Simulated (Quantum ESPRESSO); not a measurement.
Some values are withheld and marked by numbers in brackets.

KMgF3 (Pm-3m): modes at Γ and the response to a field. It takes space group Pm-3m (No. 221, cubic). Conventional cell: a = 3.908 Å, b = 3.908 Å, c = 3.908 Å, α = 90.00°, β = 90.00°, γ = 90.00°. Nearest to K lie 12 F at 2.76 Å. Nearest to Mg lie 6 F at 1.95 Å. Nearest to F lie 2 Mg at 1.95 Å and 4 K at 2.76 Å. Farther neighbours and most contacts between anions are not listed. The calculation used DFT LDA, scalar-relativistic, plane waves, GBRV ultrasoft pseudopotentials in Quantum ESPRESSO 7.5, with cutoff 55 Ry, 8×8×8 k-mesh, fixed occupations, response threshold 1.00e-18, field response on, q point (0, 0, 0) in one of its runs. The space group after relaxation is Pm-3m and the volume per atom is 11.9 Å³. The gap on the k-mesh is 7.42 eV. The highest optical zone-centre mode (no LO-TO term) is 517.6 cm⁻¹ and the lowest optical zone-centre mode is 156.2 cm⁻¹. The highest mode moved by the LO-TO term is [1]. The mean high-frequency dielectric constant is 2.16, the largest Born charge in size (third of the trace) is 1.98 e and the mean static dielectric constant is 6.57. The imaginary optical modes at the zone centre (no q mesh in this session) are none. These are harmonic frequencies at zero temperature: anharmonic shifts and linewidths and thermal expansion are left out.

```
CELL_PARAMETERS angstrom
3.90816 0.00000 0.00000
0.00000 3.90816 0.00000
0.00000 0.00000 3.90816
ATOMIC_POSITIONS crystal
K 0.50000 0.50000 0.50000
Mg 0.00000 0.00000 0.00000
F 0.50000 0.00000 0.00000
F 0.00000 0.50000 0.00000
F 0.00000 0.00000 0.50000
```

Q: Give the missing entries.

[1] highest mode moved by the LO-TO term (KMgF3): 599.3 cm⁻¹. Along the directions run, the highest mode that the macroscopic field moves lies at 599 cm⁻¹.

Measured cost of this study's runs, whether or not they are used above (LDA, KMgF3, 5 atoms), on shared hosts:

| program | run | k-mesh | cutoff | hardware | runs | wall time |
| --- | --- | --- | --- | --- | --- | --- |
| Quantum ESPRESSO's pw.x | SCF | 4×4×4 | 55 Ry | 4 MPI ranks of Intel Xeon Platinum 8259CL at 2.50GHz (Skylake/Cascade Lake) | 1 | 9.2 s |
| Quantum ESPRESSO's pw.x | cell relaxation | 6×6×6 | 66 Ry | 4 MPI ranks of Intel Xeon Platinum 8259CL at 2.50GHz (Skylake/Cascade Lake) | 1 | 80 s |
| Quantum ESPRESSO's pw.x | SCF | 8×8×8 | 55 Ry | 4 MPI ranks of Intel Xeon Platinum 8259CL at 2.50GHz (Skylake/Cascade Lake) | 5 | 19 to 20 s each |
| Quantum ESPRESSO's ph.x | phonons by linear response | 8×8×8 | 55 Ry | 4 MPI ranks of Intel Xeon Platinum 8259CL at 2.50GHz (Skylake/Cascade Lake) | 3 | 10 to 11 min each |
| Quantum ESPRESSO's dynmat.x | zone-centre modes, IR and Raman | 8×8×8 | 55 Ry | 1 thread of Intel Xeon Platinum 8259CL at 2.50GHz (Skylake/Cascade Lake) | 2 | 0.61 s each |

Each time is that of one step. Some steps read the files of earlier runs, which need not all be listed here.

[Host names and launcher messages were left out of these logs when they were recorded.]

[Logs are printed without paths, hosts, clocks, repeated set-up lines and the standing remarks that a program may print on its own settings, such as how far it seeks lower states.]

[Hosts, paths, dates, database ids (printed as entryN), source tags and the programs' standing remarks are cut or masked in the printed files.]
